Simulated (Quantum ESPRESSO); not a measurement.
# Collinear magnetic orders of LaCo2P2 with Quantum ESPRESSO

A self-consistent run ends on one state, which hangs on the start. Several orders of LaCo2P2 are started in Quantum ESPRESSO and their energies compared.

Program: Quantum ESPRESSO 7.5. Level of theory: LDA; plane waves with GBRV 1.5 LDA potentials, no spin-orbit coupling. Results are calculated unless marked as measured.

The experiments to compare with:

“Co-existence of short- and long-range magnetic order in LaCo2P2” (2021, arxiv:2107.02560) quotes from earlier work for LaCo2P2, tetragonal ThCr2Si2-type (polycrystalline, earlier study): moment (ordered moment per Co, perpendicular to [001]) 0.44 ± 0.03 μB [Literature value from an earlier neutron study; in-plane direction not resolved by powder …].

## 1. Starting point

It takes space group I4/mmm (No. 139, tetragonal). The conventional cell has a = 3.800 Å, b = 3.800 Å, c = 11.014 Å, α = 90.00°, β = 90.00°, γ = 90.00°. Nearest to La lie 8 P at 3.15 Å and 8 Co at 3.35 Å. Nearest to Co lie 4 P at 2.20 Å and 4 Co at 2.69 Å and 4 La at 3.35 Å. Nearest to P lie 4 Co at 2.20 Å and 4 La at 3.15 Å. Farther neighbours are not listed.

The cell comes from Materials Project 2023-11-01, a database of computed structures, and need not be the stable phase.

## 2. Start 1: ferro ++

The signs are those of the starting moments on the seeded atoms, the atoms that are given a moment.

File pw.in:

```
&CONTROL
  calculation = 'scf'
  prefix = 'pwscf'
  outdir = './tmp'
  pseudo_dir = './pseudo'
  disk_io = 'nowf'
/
&SYSTEM
  ibrav = 0
  nat = 5
  ntyp = 3
  ecutwfc = 40
  ecutrho = 280
  nbnd = 39
  occupations = 'smearing'
  smearing = 'fd'
  degauss = 0.00734986
  nspin = 2
  starting_magnetization(1) = 0
  starting_magnetization(2) = 0.1176
  starting_magnetization(3) = 0
/
&ELECTRONS
  conv_thr = 1d-08
  electron_maxstep = 150
  mixing_beta = 0.3
/
ATOMIC_SPECIES
La    138.9055 la_lda_v1.uspp.F.UPF
Co     58.9332 co_lda_v1.2.uspp.F.UPF
P      30.9738 p_lda_v1.5.uspp.F.UPF
CELL_PARAMETERS angstrom
  -1.9001893235    1.9001893235    5.5070500327
   1.9001893235   -1.9001893235    5.5070500327
   1.9001893235    1.9001893235   -5.5070500327
ATOMIC_POSITIONS crystal
La      0.0000000000    0.0000000000    0.0000000000
Co      0.7500000000    0.2500000000    0.5000000000
Co      0.2500000000    0.7500000000    0.5000000000
P       0.3503490900    0.3503490900    0.0000000000
P       0.6496509100    0.6496509100    0.0000000000
K_POINTS automatic
10 10 10 0 0 0
```

Command:

```sh
> OMP_NUM_THREADS=1 mpirun -n 4 pw.x -nk 4 -in pw.in > pw.out
```

The log of the run:

```text
Program PWSCF v.7.5 starts

     Message from routine setup:
     using ibrav=0 with symmetry is DISCOURAGED, use correct ibrav instead

     K-points division:     npool     =       4
     Subspace diagonalization in iterative solution of the eigenvalue problem:

     G-vector sticks info
     --------------------
     sticks:   dense  smooth     PW     G-vecs:    dense   smooth      PW
     Sum        2353    1353    485                42319    18365    4009

     Using Slab Decomposition

     bravais-lattice index     =            0
     lattice parameter (alat)  =      11.5797  a.u.
     unit-cell volume          =     536.7467 (a.u.)^3
     number of atoms/cell      =            5
     number of atomic types    =            3
     number of electrons       =        55.00
     number of Kohn-Sham states=           39
     kinetic-energy cutoff     =      40.0000  Ry
     charge density cutoff     =     280.0000  Ry
     scf convergence threshold =      1.0E-08
     mixing beta               =       0.3000
     number of iterations used =            8  plain     mixing
     Exchange-correlation=  SLA  PZ   NOGX NOGC
                           (   1   1   0   0   0   0   0)

     celldm(1)=  11.579726  celldm(2)=   0.000000  celldm(3)=   0.000000
     celldm(4)=   0.000000  celldm(5)=   0.000000  celldm(6)=   0.000000

     crystal axes: (cart. coord. in units of alat)
               a(1) = (  -0.310097   0.310097   0.898710 )
               a(2) = (   0.310097  -0.310097   0.898710 )
               a(3) = (   0.310097   0.310097  -0.898710 )

     reciprocal axes: (cart. coord. in units 2 pi/alat)
               b(1) = ( -0.000000  1.612399  0.556353 )
               b(2) = (  1.612399 -0.000000  0.556353 )
               b(3) = (  1.612399  1.612399  0.000000 )

     PseudoPot. # 1 for La read from file:
     la_lda_v1.uspp.F.UPF
     Pseudo is Ultrasoft + core correction, Zval = 11.0
     Generated by new atomic code, or converted to UPF format
     Using radial grid of  995 points,  8 beta functions with:
                l(1) =   0
                l(2) =   0
                l(3) =   1
                l(4) =   1
                l(5) =   2
                l(6) =   2
                l(7) =   3
                l(8) =   3
     Q(r) pseudized with  8 coefficients,  rinner =    1.700   1.700   1.700
                                                       1.700   1.700   1.700
                                                       1.700

     PseudoPot. # 2 for Co read from file:
     co_lda_v1.2.uspp.F.UPF
     Pseudo is Ultrasoft + core correction, Zval = 17.0
     Generated by new atomic code, or converted to UPF format
     Using radial grid of  863 points,  6 beta functions with:
                l(1) =   0
                l(2) =   0
                l(3) =   1
                l(4) =   1
                l(5) =   2
                l(6) =   2
     Q(r) pseudized with  8 coefficients,  rinner =    1.200   1.200   1.200
                                                       1.200   1.200

     PseudoPot. # 3 for P  read from file:
     p_lda_v1.5.uspp.F.UPF
     Pseudo is Ultrasoft + core correction, Zval =  5.0
     Generated by new atomic code, or converted to UPF format
     Using radial grid of  903 points,  6 beta functions with:
                l(1) =   0
                l(2) =   0
                l(3) =   1
                l(4) =   1
                l(5) =   2
                l(6) =   2
     Q(r) pseudized with  8 coefficients,  rinner =    1.300   1.300   1.300
                                                       1.300   1.300

     atomic species   valence    mass     pseudopotential
     La               11.00   138.90550     La( 1.00)
     Co               17.00    58.93320     Co( 1.00)
     P                 5.00    30.97380     P ( 1.00)

     Starting magnetic structure
     atomic species   magnetization
     La              0.000
     Co              0.118
     P               0.000

     16 Sym. Ops., with inversion, found

   Cartesian axes

     site n.     atom                  positions (alat units)
         1        La     tau(   1) = (   0.0000000   0.0000000   0.0000000  )
         2        Co     tau(   2) = (   0.0000000   0.3100969   0.4493550  )
         3        Co     tau(   3) = (   0.3100969   0.0000000   0.4493550  )
         4        P      tau(   4) = (   0.0000000   0.0000000   0.6297245  )
         5        P      tau(   5) = (  -0.0000000  -0.0000000   1.1676956  )

     number of k points=   102  Fermi-Dirac smearing, width (Ry)=  0.0073

     Number of k-points >= 100: set verbosity='high' to print them.

     Dense  grid:    42319 G-vectors     FFT dimensions: (  64,  64,  64)

     Smooth grid:    18365 G-vectors     FFT dimensions: (  48,  48,  48)

     Check: negative core charge=   -0.000019
     Generating pointlists ...
     new r_m :   0.2122 (alat units)  2.4574 (a.u.) for type    1
     new r_m :   0.1480 (alat units)  1.7136 (a.u.) for type    2
     new r_m :   0.1480 (alat units)  1.7136 (a.u.) for type    3

     Initial potential from superposition of free atoms

     starting charge      52.9710, renormalised to      55.0000

     negative rho (up, down):  4.359E-02 4.360E-02
     Starting wfcs are   54 randomized atomic wfcs

     Self-consistent Calculation

     iteration #  1     ecut=    40.00 Ry     beta= 0.30
     Davidson diagonalization with overlap
     ethr =  1.00E-02,  avg # of iterations =  3.2

     negative rho (up, down):  1.974E-02 1.692E-02

     total energy              =    -718.84095953 Ry
     estimated scf accuracy    <      29.11191099 Ry

     total magnetization       =     1.87 Bohr mag/cell
     absolute magnetization    =     2.47 Bohr mag/cell

     iteration #  2     ecut=    40.00 Ry     beta= 0.30
     Davidson diagonalization with overlap
     ethr =  1.00E-02,  avg # of iterations =  4.4

     negative rho (up, down):  2.174E-02 1.917E-02

     total energy              =    -729.56240058 Ry
     estimated scf accuracy    <      39.82071199 Ry

     total magnetization       =     0.10 Bohr mag/cell
     absolute magnetization    =     0.21 Bohr mag/cell

     iteration #  3     ecut=    40.00 Ry     beta= 0.30
     Davidson diagonalization with overlap
     ethr =  1.00E-02,  avg # of iterations =  2.0

     negative rho (up, down):  2.465E-02 2.246E-02

     total energy              =    -729.61939868 Ry
     estimated scf accuracy    <       8.19757912 Ry

     total magnetization       =     0.46 Bohr mag/cell
     absolute magnetization    =     0.56 Bohr mag/cell

     [... further iterations left out ...]

     iteration # 23     ecut=    40.00 Ry     beta= 0.30
     Davidson diagonalization with overlap
     ethr =  1.63E-09,  avg # of iterations =  4.3

     negative rho (up, down):  2.888E-02 2.919E-02

     total energy              =    -730.42165492 Ry
     estimated scf accuracy    <       0.00000015 Ry

     total magnetization       =     0.73 Bohr mag/cell
     absolute magnetization    =     0.79 Bohr mag/cell

     iteration # 24     ecut=    40.00 Ry     beta= 0.30
     Davidson diagonalization with overlap
     ethr =  2.69E-10,  avg # of iterations =  4.6

     negative rho (up, down):  2.888E-02 2.919E-02

     total energy              =    -730.42165608 Ry
     estimated scf accuracy    <       0.00000002 Ry

     total magnetization       =     0.73 Bohr mag/cell
     absolute magnetization    =     0.78 Bohr mag/cell

     iteration # 25     ecut=    40.00 Ry     beta= 0.30
     Davidson diagonalization with overlap
     ethr =  3.27E-11,  avg # of iterations =  4.0

     negative rho (up, down):  2.888E-02 2.919E-02

     total energy              =    -730.42165607 Ry
     estimated scf accuracy    <       0.00000001 Ry

     total magnetization       =     0.72 Bohr mag/cell
     absolute magnetization    =     0.78 Bohr mag/cell

     iteration # 26     ecut=    40.00 Ry     beta= 0.30
     Davidson diagonalization with overlap
     ethr =  2.30E-11,  avg # of iterations =  4.1

     negative rho (up, down):  2.888E-02 2.919E-02

     Magnetic moment per site  (integrated on atomic sphere of radius R)
     atom   1 (R=0.212)  charge=  8.3899  magn=  0.0100
     atom   2 (R=0.148)  charge= 15.0606  magn=  0.3432
     atom   3 (R=0.148)  charge= 15.0606  magn=  0.3432
     atom   4 (R=0.148)  charge=  2.4881  magn=  0.0041
     atom   5 (R=0.148)  charge=  2.4881  magn=  0.0041

     End of self-consistent calculation

     Number of k-points >= 100: set verbosity='high' to print the bands.

     the Fermi energy is    14.1326 ev

!    total energy              =    -730.42165610 Ry
     estimated scf accuracy    <          7.2E-10 Ry
     smearing contrib. (-TS)   =      -0.01077396 Ry
     internal energy E=F+TS    =    -730.41088214 Ry

     The total energy is F=E-TS. E is the sum of the following terms:
     one-electron contribution =    -530.70592699 Ry
     hartree contribution      =     295.26860489 Ry
     xc contribution           =    -125.69146048 Ry
     ewald contribution        =    -369.28209956 Ry

     total magnetization       =     0.73 Bohr mag/cell
     absolute magnetization    =     0.78 Bohr mag/cell

     convergence has been achieved in  26 iterations

=------------------------------------------------------------------------------=
   JOB DONE.
=------------------------------------------------------------------------------=
```

It took 4.4 min on 4 MPI ranks of Intel Xeon Platinum 8559C (Emerald Rapids), shared host; peak memory 0.94 GiB; 18 min of CPU time.

Spin moment in the atom's sphere by atom:

```
atom  spin moment in the atom's sphere (μB)
 La1                                  0.010
 Co2                                  0.343
 Co3                                  0.343
  P4                                  0.004
  P5                                  0.004
```

This step gave:

```
smearing term TS       : 0.1466 eV
magnetization          : 0.726 μB
absolute magnetization : 0.78 μB
final state            : ferromagnetic
```

## 3. Run 2 (antiferro +−)

Edit pw.in of step 2 so:

```diff
@@ -10,6 +10,6 @@
   nat = 5
-  ntyp = 3
+  ntyp = 4
   ecutwfc = 40
   ecutrho = 280
-  nbnd = 39
+  nbnd = 37
   occupations = 'smearing'
@@ -20,3 +20,4 @@
   starting_magnetization(2) = 0.1176
-  starting_magnetization(3) = 0
+  starting_magnetization(3) = -0.1176
+  starting_magnetization(4) = 0
 /
@@ -29,3 +30,4 @@
 La    138.9055 la_lda_v1.uspp.F.UPF
-Co     58.9332 co_lda_v1.2.uspp.F.UPF
+Co1    58.9332 co_lda_v1.2.uspp.F.UPF
+Co2    58.9332 co_lda_v1.2.uspp.F.UPF
 P      30.9738 p_lda_v1.5.uspp.F.UPF
@@ -37,4 +39,4 @@
 La      0.0000000000    0.0000000000    0.0000000000
-Co      0.7500000000    0.2500000000    0.5000000000
-Co      0.2500000000    0.7500000000    0.5000000000
+Co1     0.7500000000    0.2500000000    0.5000000000
+Co2     0.2500000000    0.7500000000    0.5000000000
 P       0.3503490900    0.3503490900    0.0000000000
```

The log of the run:

```text
[banner, memory and clock lines left out]
Program PWSCF v.7.5 starts

     Message from routine setup:
     using ibrav=0 with symmetry is DISCOURAGED, use correct ibrav instead

     bravais-lattice index     =            0
     lattice parameter (alat)  =      11.5797  a.u.
     unit-cell volume          =     536.7467 (a.u.)^3
     number of atoms/cell      =            5
     number of atomic types    =            4
     number of electrons       =        55.00
     number of Kohn-Sham states=           37
     kinetic-energy cutoff     =      40.0000  Ry
     charge density cutoff     =     280.0000  Ry
     scf convergence threshold =      1.0E-08
     mixing beta               =       0.3000
     number of iterations used =            8  plain     mixing
     Exchange-correlation=  SLA  PZ   NOGX NOGC
                           (   1   1   0   0   0   0   0)

     celldm(1)=  11.579726  celldm(2)=   0.000000  celldm(3)=   0.000000
     celldm(4)=   0.000000  celldm(5)=   0.000000  celldm(6)=   0.000000

     crystal axes: (cart. coord. in units of alat)
               a(1) = (  -0.310097   0.310097   0.898710 )
               a(2) = (   0.310097  -0.310097   0.898710 )
               a(3) = (   0.310097   0.310097  -0.898710 )

     reciprocal axes: (cart. coord. in units 2 pi/alat)
               b(1) = ( -0.000000  1.612399  0.556353 )
               b(2) = (  1.612399 -0.000000  0.556353 )
               b(3) = (  1.612399  1.612399  0.000000 )

     PseudoPot. # 1 for La read from file:
     la_lda_v1.uspp.F.UPF
     Pseudo is Ultrasoft + core correction, Zval = 11.0

     PseudoPot. # 2 for Co read from file:
     co_lda_v1.2.uspp.F.UPF
     Pseudo is Ultrasoft + core correction, Zval = 17.0

     PseudoPot. # 3 for Co read from file:
     co_lda_v1.2.uspp.F.UPF
     Pseudo is Ultrasoft + core correction, Zval = 17.0

     PseudoPot. # 4 for P  read from file:
     p_lda_v1.5.uspp.F.UPF
     Pseudo is Ultrasoft + core correction, Zval =  5.0

     atomic species   valence    mass     pseudopotential
     La               11.00   138.90550     La( 1.00)
     Co1              17.00    58.93320     Co( 1.00)
     Co2              17.00    58.93320     Co( 1.00)
     P                 5.00    30.97380     P ( 1.00)

     Starting magnetic structure
     atomic species   magnetization
     La              0.000
     Co1             0.118
     Co2            -0.118
     P               0.000

      8 Sym. Ops. (no inversion) found

   Cartesian axes

     site n.     atom                  positions (alat units)
         1        La     tau(   1) = (   0.0000000   0.0000000   0.0000000  )
         2        Co1    tau(   2) = (   0.0000000   0.3100969   0.4493550  )
         3        Co2    tau(   3) = (   0.3100969   0.0000000   0.4493550  )
         4        P      tau(   4) = (   0.0000000   0.0000000   0.6297245  )
         5        P      tau(   5) = (  -0.0000000  -0.0000000   1.1676956  )

     number of k points=   102  Fermi-Dirac smearing, width (Ry)=  0.0073

     Number of k-points >= 100: set verbosity='high' to print them.

     Dense  grid:    42319 G-vectors     FFT dimensions: (  64,  64,  64)

     Smooth grid:    18365 G-vectors     FFT dimensions: (  48,  48,  48)

     Check: negative core charge=   -0.000019
     Generating pointlists ...
     new r_m :   0.2122 (alat units)  2.4574 (a.u.) for type    1
     new r_m :   0.1480 (alat units)  1.7136 (a.u.) for type    2
     new r_m :   0.1480 (alat units)  1.7136 (a.u.) for type    3
     new r_m :   0.1480 (alat units)  1.7136 (a.u.) for type    4

     Initial potential from superposition of free atoms

     starting charge      52.9710, renormalised to      55.0000

     negative rho (up, down):  4.359E-02 4.359E-02
     Starting wfcs are   54 randomized atomic wfcs

     Self-consistent Calculation

     iteration #  1     ecut=    40.00 Ry     beta= 0.30
     Davidson diagonalization with overlap
     ethr =  1.00E-02,  avg # of iterations =  3.3

     negative rho (up, down):  1.588E-02 1.593E-02

     total energy              =    -718.11803690 Ry
     estimated scf accuracy    <      30.51273406 Ry

     total magnetization       =     0.00 Bohr mag/cell
     absolute magnetization    =     2.52 Bohr mag/cell

     iteration #  2     ecut=    40.00 Ry     beta= 0.30
     Davidson diagonalization with overlap
     ethr =  1.00E-02,  avg # of iterations =  4.7

     negative rho (up, down):  1.812E-02 1.817E-02

     total energy              =    -729.67136960 Ry
     estimated scf accuracy    <      41.32586126 Ry

     total magnetization       =     0.00 Bohr mag/cell
     absolute magnetization    =     0.20 Bohr mag/cell

     [... further iterations left out ...]

     iteration # 27     ecut=    40.00 Ry     beta= 0.30
     Davidson diagonalization with overlap
     ethr =  1.14E-10,  avg # of iterations =  4.4

     negative rho (up, down):  2.900E-02 2.900E-02

     total energy              =    -730.42136140 Ry
     estimated scf accuracy    <       0.00000002 Ry

     total magnetization       =    -0.00 Bohr mag/cell
     absolute magnetization    =     0.00 Bohr mag/cell

     iteration # 28     ecut=    40.00 Ry     beta= 0.30
     Davidson diagonalization with overlap
     ethr =  4.29E-11,  avg # of iterations =  3.8

     negative rho (up, down):  2.899E-02 2.899E-02

     Magnetic moment per site  (integrated on atomic sphere of radius R)
     atom   1 (R=0.212)  charge=  8.3902  magn=  0.0000
     atom   2 (R=0.148)  charge= 15.0617  magn= -0.0000
     atom   3 (R=0.148)  charge= 15.0617  magn= -0.0000
     atom   4 (R=0.148)  charge=  2.4875  magn=  0.0000
     atom   5 (R=0.148)  charge=  2.4875  magn=  0.0000

     End of self-consistent calculation

     Number of k-points >= 100: set verbosity='high' to print the bands.

     the Fermi energy is    14.1429 ev

!    total energy              =    -730.42136142 Ry
     estimated scf accuracy    <          3.1E-09 Ry
     smearing contrib. (-TS)   =      -0.01263947 Ry
     internal energy E=F+TS    =    -730.40872195 Ry

     The total energy is F=E-TS. E is the sum of the following terms:
     one-electron contribution =    -530.72354905 Ry
     hartree contribution      =     295.28320526 Ry
     xc contribution           =    -125.68627859 Ry
     ewald contribution        =    -369.28209956 Ry

     total magnetization       =     0.00 Bohr mag/cell
     absolute magnetization    =     0.00 Bohr mag/cell

     convergence has been achieved in  28 iterations
```

The job ended after 4.8 min (4 MPI ranks; peak memory 1.2 GiB; 19 min of CPU time).

The spin moment in the atom's sphere vanishes on all atoms.

Read from the output:

```
smearing term TS       : 0.1720 eV
magnetization          : 0 μB
absolute magnetization : 0 μB
final state            : non-magnetic
```

(Part 1 of 2 ends here.)

[Logs and program files are shortened in this print: banners, set-up blocks, solver, clock and traceback lines can be left out without a mark of their own.]

[Logs are printed without paths, hosts, clocks, repeated set-up lines and the standing remarks that a program may print on its own settings, such as how far it seeks lower states.]

[Hosts, paths, dates, database ids (printed as entryN), source tags and the programs' standing remarks are cut or masked in the printed files.]

[Where a cell is said to come from a database of computed structures, the database is the Materials Project.]
